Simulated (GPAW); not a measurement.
**SnS2 (P6_3mc): changed settings of a GW run in GPAW**

Aim: change inputs of a GW run on SnS2 (P6_3mc) and see what moves.

Program: GPAW 26.7.0. Level of theory: LDA and many-body steps on it, plane waves. Results are calculated unless marked as measured.

### 1. The starting structure

The structure is hexagonal, space group P6_3mc (No. 186). Conventional cell: a = 3.676 Å, b = 3.676 Å, c = 12.339 Å, α = 90.00°, β = 90.00°, γ = 120.00°. Sn has 6 S at 2.58 Å nearest. Nearest to S lie 3 Sn at 2.58 Å. Nearest to S lie 3 Sn at 2.58 Å. Farther neighbours and most contacts between anions are not listed.

As a file:

```cif
data_structure
_symmetry_space_group_name_H-M 'P6_3mc'
_symmetry_Int_Tables_number 186
_cell_length_a 3.6758
_cell_length_b 3.6758
_cell_length_c 12.3389
_cell_angle_alpha 90.000
_cell_angle_beta 90.000
_cell_angle_gamma 120.000
_cell_volume 144.39
loop_
_atom_site_label
_atom_site_type_symbol
_atom_site_symmetry_multiplicity
_atom_site_Wyckoff_symbol
_atom_site_fract_x
_atom_site_fract_y
_atom_site_fract_z
_atom_site_occupancy
Sn1 Sn 2 b 0.33333 0.66667 0.62500 1
S1 S 2 b 0.66667 0.33333 0.74340 1
S2 S 2 a 0.00000 0.00000 0.00659 1
```

The cell and positions are those that the Materials Project relaxed with its own functionals (PBE, PBE+U or r2SCAN), kept fixed. This is not the form that SnS2 usually takes at ambient conditions.

### 2. Base

This step: GPAW 26.7.0; G0W0 on LDA, plane waves, PAW.

G0W0 replaces the xc potential by the self-energy, built once from these orbitals. Only a window of levels is corrected, while the sums run over the empty bands that the input names.

run.py reads:

```python
import json
import numpy as np
from gpaw.mpi import world
from gpaw.response.g0w0 import G0W0

gw = G0W0('full.gpw',
    filename='gw',
    kpts=[0, 1],
    bands=(24, 28),
    ecut=30,
    nbands=53,
    integrate_gamma='WS',
    ppa=True)
gw.calculate()
res = {mode: {k: v for k, v in r.items() if k != 'sigma_eskwn'}
       for mode, r in gw.all_results.items()}

if world.rank == 0:
    with open('result.json', 'w') as f:
        json.dump(res, f, default=lambda x: x.tolist())
```

Command:

```
$ mpirun -n 4 gpaw python run.py
```

Numbers of over 12 decimals in the logs are rounded to 6 here.

Log:

```text
Using integrator: PointIntegrator
FrequencyGridDescriptor(from 0.000+0.000j to 0.000+27.211j eV, 2 points)
Nonperiodic BCs:  [False False False]
Using integrator: PointIntegrator
FrequencyGridDescriptor(from 0.000+0.000j to 0.000+27.211j eV, 2 points)
Nonperiodic BCs:  [False False False]
  ___  _ _ _
 |   || | | |
 | | || | | |
 |__ ||_____|
 |___|

BZ k-points: Symmetries present (total): 6

  [... matrices ...]
9 k-points: 3 x 3 x 1 Monkhorst-Pack grid
3 k-points in the irreducible part of the Brillouin zone
       k-points in crystal coordinates                weights
   0:     0.00000000    0.00000000    0.00000000          1/9
   1:     0.33333333    0.00000000    0.00000000          6/9
   2:     0.33333333    0.33333333    0.00000000          2/9

Distributing spins, k-points and bands (1 x 2 x 4) over 4 processes
Number of blocks: 1

Quasi particle states:
k-points (IBZ indices): [0, 1]
Band range: (24, 28)
  [... matrices ...]
Computational parameters:
Plane wave cut-off: 30 eV
Number of bands: 53
Coulomb cutoff: None
Broadening: 0.1 eV

fxc modes: GW
Kernel: RPA
Using Godby-Needs plasmon-pole approximation:
  Fitting energy: i*E0, E0 = 1.000 Hartree
Summing all q:

Calculating screened Coulomb potential
No Coulomb truncation
FrequencyGridDescriptor(from 0.000+0.000j to 0.000+27.211j eV, 2 points)
Removing empty qpoint cache files...

Calculating chi0 body with:
    Ground state adapter containing:
    Number of spins: 1
    Number of kpoints: 9
    Number of irreducible kpoints: 3
    Number of completely occupied states: 26
    Number of partially occupied states: 26
    Occupied states memory: 8.098022 M / cpu

    Linear response parametrization:
    q_c: [0.0, 0.0, 0.0]
    Number of frequency points: 2
    Planewave cutoff: 30.0
    Number of bands: 53
    Number of planewaves: 53
    Broadening (eta): 1e-06
    comm.size: 4
    kncomm.size: 4
    blockcomm.size: 1

    Memory estimate of potentially large arrays:
        chi0_wGG: 0.085724 M / cpu
Integrating chi0 body.

Symmetries of q_c:
    Direct symmetries (Uq -> q): 6
    Indirect symmetries (TUq -> q): 6
In total 12 allowed symmetries.

  [... matrices ...]
3 groups of equivalent kpoints. 66.666667% reduction.

Integral kind: response function
Integrating chi0 head and wings.

Symmetries of q_c:
    Direct symmetries (Uq -> q): 6
    Indirect symmetries (TUq -> q): 6
In total 12 allowed symmetries.

  [... matrices ...]
3 groups of equivalent kpoints. 66.666667% reduction.

Integral kind: response function wings

Calculating chi0 body with:
    Ground state adapter containing:
    Number of spins: 1
    Number of kpoints: 9
    Number of irreducible kpoints: 3
    Number of completely occupied states: 26
    Number of partially occupied states: 26
    Occupied states memory: 8.098022 M / cpu

[... the further q-points ...]

Results:
f:      Occupation numbers
eps:     KS-eigenvalues [eV]
vxc:     KS vxc [eV]
exx:     Exact exchange [eV]
sigma:   Self-energies [eV]
dsigma:  Self-energy derivatives
Z:       Renormalization factors
qp:      QP-energies [eV]

k-point 0 (0): (0.000, 0.000, 0.000)                GW
band       f     eps     vxc     exx   sigma  dsigma       Z      qp
                                                                   GW
  24   1.000   3.499 -16.163 -18.616   3.112  -0.282   0.780   4.013
  25   1.000   3.579 -15.639 -18.318   3.330  -0.287   0.777   4.084
  26   0.000   5.401 -15.600 -11.199  -2.255  -0.228   0.814   7.149
  27   0.000   6.420 -16.598 -11.933  -2.200  -0.238   0.808   8.411

k-point 1 (1): (0.333, 0.000, 0.000)                GW
band       f     eps     vxc     exx   sigma  dsigma       Z      qp
                                                                   GW
  24   1.000   3.461 -15.548 -18.180   3.209  -0.286   0.778   3.911
  25   1.000   3.511 -16.026 -18.476   3.084  -0.284   0.779   4.005
  26   0.000   5.397 -14.744 -10.546  -2.054  -0.239   0.807   7.128
  27   0.000   5.669 -14.909 -10.575  -2.124  -0.240   0.807   7.452
```

It took 5.7 s on 4 MPI ranks of Arm Neoverse V2, shared host; peak memory 1.2 GiB; 22 s of CPU time.

Numbers from this step:

| Quantity | Value |
| --- | --- |
| G0W0 gap on the points computed | 3.044 eV |
| least direct G0W0 gap on the computed points | 3.065 eV |
| Z at the valence top | 0.7768 |
| Z at the conduction bottom | 0.8071 |
| starting gap on the mesh | 1.819 eV |
| k of the valence top | 0, 0, 0 |
| k of the conduction bottom | 0.3333, 0, 0 |

The gap on the mesh goes from 1.82 eV to 3.04 eV, a correction of +1.23 eV.

### 3. Fewer bands

run.py, as its differences from that of step 2:

```diff
@@ -9,4 +9,4 @@
     bands=(24, 28),
-    ecut=30,
-    nbands=53,
+    ecut=40,
+    nbands=30,
     integrate_gamma='WS',
```

Command:

```
$ mpirun -n 4 gpaw python run.py
```

Log:

```text
Using integrator: PointIntegrator
FrequencyGridDescriptor(from 0.000+0.000j to 0.000+27.211j eV, 2 points)
Nonperiodic BCs:  [False False False]
Using integrator: PointIntegrator
FrequencyGridDescriptor(from 0.000+0.000j to 0.000+27.211j eV, 2 points)
Nonperiodic BCs:  [False False False]
  ___  _ _ _
 |   || | | |
 | | || | | |
 |__ ||_____|
 |___|

BZ k-points: Symmetries present (total): 6

  [... matrices ...]
9 k-points: 3 x 3 x 1 Monkhorst-Pack grid
3 k-points in the irreducible part of the Brillouin zone
       k-points in crystal coordinates                weights
   0:     0.00000000    0.00000000    0.00000000          1/9
   1:     0.33333333    0.00000000    0.00000000          6/9
   2:     0.33333333    0.33333333    0.00000000          2/9

Distributing spins, k-points and bands (1 x 2 x 4) over 4 processes
Number of blocks: 1

Quasi particle states:
k-points (IBZ indices): [0, 1]
Band range: (24, 28)
  [... matrices ...]
Computational parameters:
Plane wave cut-off: 40 eV
Number of bands: 30
Coulomb cutoff: None
Broadening: 0.1 eV

fxc modes: GW
Kernel: RPA
Using Godby-Needs plasmon-pole approximation:
  Fitting energy: i*E0, E0 = 1.000 Hartree
Summing all q:

Calculating screened Coulomb potential
No Coulomb truncation
FrequencyGridDescriptor(from 0.000+0.000j to 0.000+27.211j eV, 2 points)
Removing empty qpoint cache files...

Calculating chi0 body with:
    Ground state adapter containing:
    Number of spins: 1
    Number of kpoints: 9
    Number of irreducible kpoints: 3
    Number of completely occupied states: 26
    Number of partially occupied states: 26
    Occupied states memory: 8.098022 M / cpu

    Linear response parametrization:
    q_c: [0.0, 0.0, 0.0]
    Number of frequency points: 2
    Planewave cutoff: 40.0
    Number of bands: 30
    Number of planewaves: 79
    Broadening (eta): 1e-06
    comm.size: 4
    kncomm.size: 4
    blockcomm.size: 1

    Memory estimate of potentially large arrays:
        chi0_wGG: 0.190460 M / cpu
Integrating chi0 body.

Symmetries of q_c:
    Direct symmetries (Uq -> q): 6
    Indirect symmetries (TUq -> q): 6
In total 12 allowed symmetries.

  [... matrices ...]
3 groups of equivalent kpoints. 66.666667% reduction.

Integral kind: response function
Integrating chi0 head and wings.

Symmetries of q_c:
    Direct symmetries (Uq -> q): 6
    Indirect symmetries (TUq -> q): 6
In total 12 allowed symmetries.

  [... matrices ...]
3 groups of equivalent kpoints. 66.666667% reduction.

Integral kind: response function wings

Calculating chi0 body with:
    Ground state adapter containing:
    Number of spins: 1
    Number of kpoints: 9
    Number of irreducible kpoints: 3
    Number of completely occupied states: 26
    Number of partially occupied states: 26
    Occupied states memory: 8.098022 M / cpu

[... the further q-points ...]

Results:
f:      Occupation numbers
eps:     KS-eigenvalues [eV]
vxc:     KS vxc [eV]
exx:     Exact exchange [eV]
sigma:   Self-energies [eV]
dsigma:  Self-energy derivatives
Z:       Renormalization factors
qp:      QP-energies [eV]

k-point 0 (0): (0.000, 0.000, 0.000)                GW
band       f     eps     vxc     exx   sigma  dsigma       Z      qp
                                                                   GW
  24   1.000   3.499 -16.163 -18.616   3.245  -0.321   0.757   4.098
  25   1.000   3.579 -15.639 -18.318   3.401  -0.329   0.752   4.122
  26   0.000   5.401 -15.600 -11.199  -1.326  -0.236   0.809   7.889
[...]
k-point 1 (1): (0.333, 0.000, 0.000)                GW
band       f     eps     vxc     exx   sigma  dsigma       Z      qp
                                                                   GW
[...]
26   0.000   5.397 -14.744 -10.546  -1.139  -0.241   0.806   7.862
  27   0.000   5.669 -14.909 -10.575  -1.174  -0.240   0.807   8.219
```

Run time: 4.4 s. Hardware: 4 MPI ranks; peak memory 1.2 GiB; 17 s of CPU time.

Numbers from this step:

- G0W0 gap on the points computed: 3.740 eV
- least direct G0W0 gap on the computed points: 3.753 eV
- Z at the valence top: 0.7525
- Z at the conduction bottom: 0.8055
- starting gap on the mesh: 1.819 eV
- k of the valence top: 0, 0, 0
- k of the conduction bottom: 0.3333, 0, 0

### 4. More bands than the file holds

run.py, as its differences from that of step 3:

```diff
@@ -10,3 +10,3 @@
     ecut=40,
-    nbands=30,
+    nbands=1011,
     integrate_gamma='WS',
```

Command:

```
$ mpirun -n 4 gpaw python run.py
```

Log:

```text
Using integrator: PointIntegrator
FrequencyGridDescriptor(from 0.000+0.000j to 0.000+27.211j eV, 2 points)
Nonperiodic BCs:  [False False False]
Using integrator: PointIntegrator
FrequencyGridDescriptor(from 0.000+0.000j to 0.000+27.211j eV, 2 points)
Nonperiodic BCs:  [False False False]
  ___  _ _ _
 |   || | | |
 | | || | | |
 |__ ||_____|
 |___|

BZ k-points: Symmetries present (total): 6

  [... matrices ...]
9 k-points: 3 x 3 x 1 Monkhorst-Pack grid
3 k-points in the irreducible part of the Brillouin zone
       k-points in crystal coordinates                weights
   0:     0.00000000    0.00000000    0.00000000          1/9
   1:     0.33333333    0.00000000    0.00000000          6/9
   2:     0.33333333    0.33333333    0.00000000          2/9

Distributing spins, k-points and bands (1 x 2 x 4) over 4 processes
Number of blocks: 1

Quasi particle states:
k-points (IBZ indices): [0, 1]
Band range: (24, 28)
  [... matrices ...]
Computational parameters:
Plane wave cut-off: 40 eV
Number of bands: 1011
Coulomb cutoff: None
Broadening: 0.1 eV

fxc modes: GW
Kernel: RPA
Using Godby-Needs plasmon-pole approximation:
  Fitting energy: i*E0, E0 = 1.000 Hartree
Summing all q:

Calculating screened Coulomb potential
No Coulomb truncation
FrequencyGridDescriptor(from 0.000+0.000j to 0.000+27.211j eV, 2 points)
Removing empty qpoint cache files...

Calculating chi0 body with:
    Ground state adapter containing:
    Number of spins: 1
    Number of kpoints: 9
    Number of irreducible kpoints: 3
    Number of completely occupied states: 26
    Number of partially occupied states: 26
    Occupied states memory: 8.098022 M / cpu

    Linear response parametrization:
    q_c: [0.0, 0.0, 0.0]
    Number of frequency points: 2
    Planewave cutoff: 40.0
    Number of bands: 1011
    Number of planewaves: 79
    Broadening (eta): 1e-06
    comm.size: 4
    kncomm.size: 4
    blockcomm.size: 1

    Memory estimate of potentially large arrays:
        chi0_wGG: 0.190460 M / cpu
Integrating chi0 body.

Symmetries of q_c:
    Direct symmetries (Uq -> q): 6
    Indirect symmetries (TUq -> q): 6
In total 12 allowed symmetries.

  [... matrices ...]
3 groups of equivalent kpoints. 66.666667% reduction.

Integral kind: response function

--- the script ended with ---
AssertionError: Increase GS-nbands or decrease chi0-nbands!
```

Run time: 12 s. Hardware: 4 MPI ranks; peak memory 1.1 GiB.

The run stopped with an error after 12 s.

The program's words: AssertionError: Increase GS-nbands or decrease chi0-nbands!

The fault put into this input: more bands than the file holds.

### 5. Side by side

Times are wall times on 4 MPI ranks of Arm Neoverse V2, shared host, good to a factor of about two.

```
        run   mesh  bands  screening cutoff (eV)  DFT gap (eV)  gap on the mesh (eV)  direct (eV)   time
       base  3×3×1     53                     30         1.819                 3.044        3.065  5.7 s
fewer bands  3×3×1     30                     40         1.819                 3.740        3.753  4.4 s
```

### 6. Outcome

* base: 3.044 eV
* fewer bands: 3.740 eV
* known limits: not at the basis limit; no spin-orbit coupling; coarse k mesh

In words: Fewer bands: +0.696 eV against base (keys changed: ecut_chi and nbands; the shift is their joint effect). Bands and cutoff are finite, so the gap is not at the basis limit. The miss can reach some tenths of an eV and take either sign; the mesh is an error of its own. These stock PAW sets were not made for GW. In the G0W0 runs levels were corrected at 2 k points alone, so a gap called «on the mesh» is the least over those, and an edge elsewhere would be missed. A denser mesh or path gives a starting gap of 1.24 eV: the GW mesh misses a band edge, so its gaps are not the fundamental one. The 3×3×1 mesh is coarse for this cell, which bears on the long-range parts of exchange and screening. The many-body steps are scalar-relativistic: spin-orbit coupling is not in them.

[Paths, hosts, dates, memory and timing lines, banners, echoed tables and standing remarks are left out of the program output.]

[Logs are printed without paths, hosts, clocks, repeated set-up lines and the standing remarks that a program may print on its own settings, such as how far it seeks lower states.]

[Runs of the session that timed out or met a known fault of the program may be left out.]

[Hosts, paths, dates, database ids (printed as entryN), source tags and the programs' standing remarks are cut or masked in the printed files.]
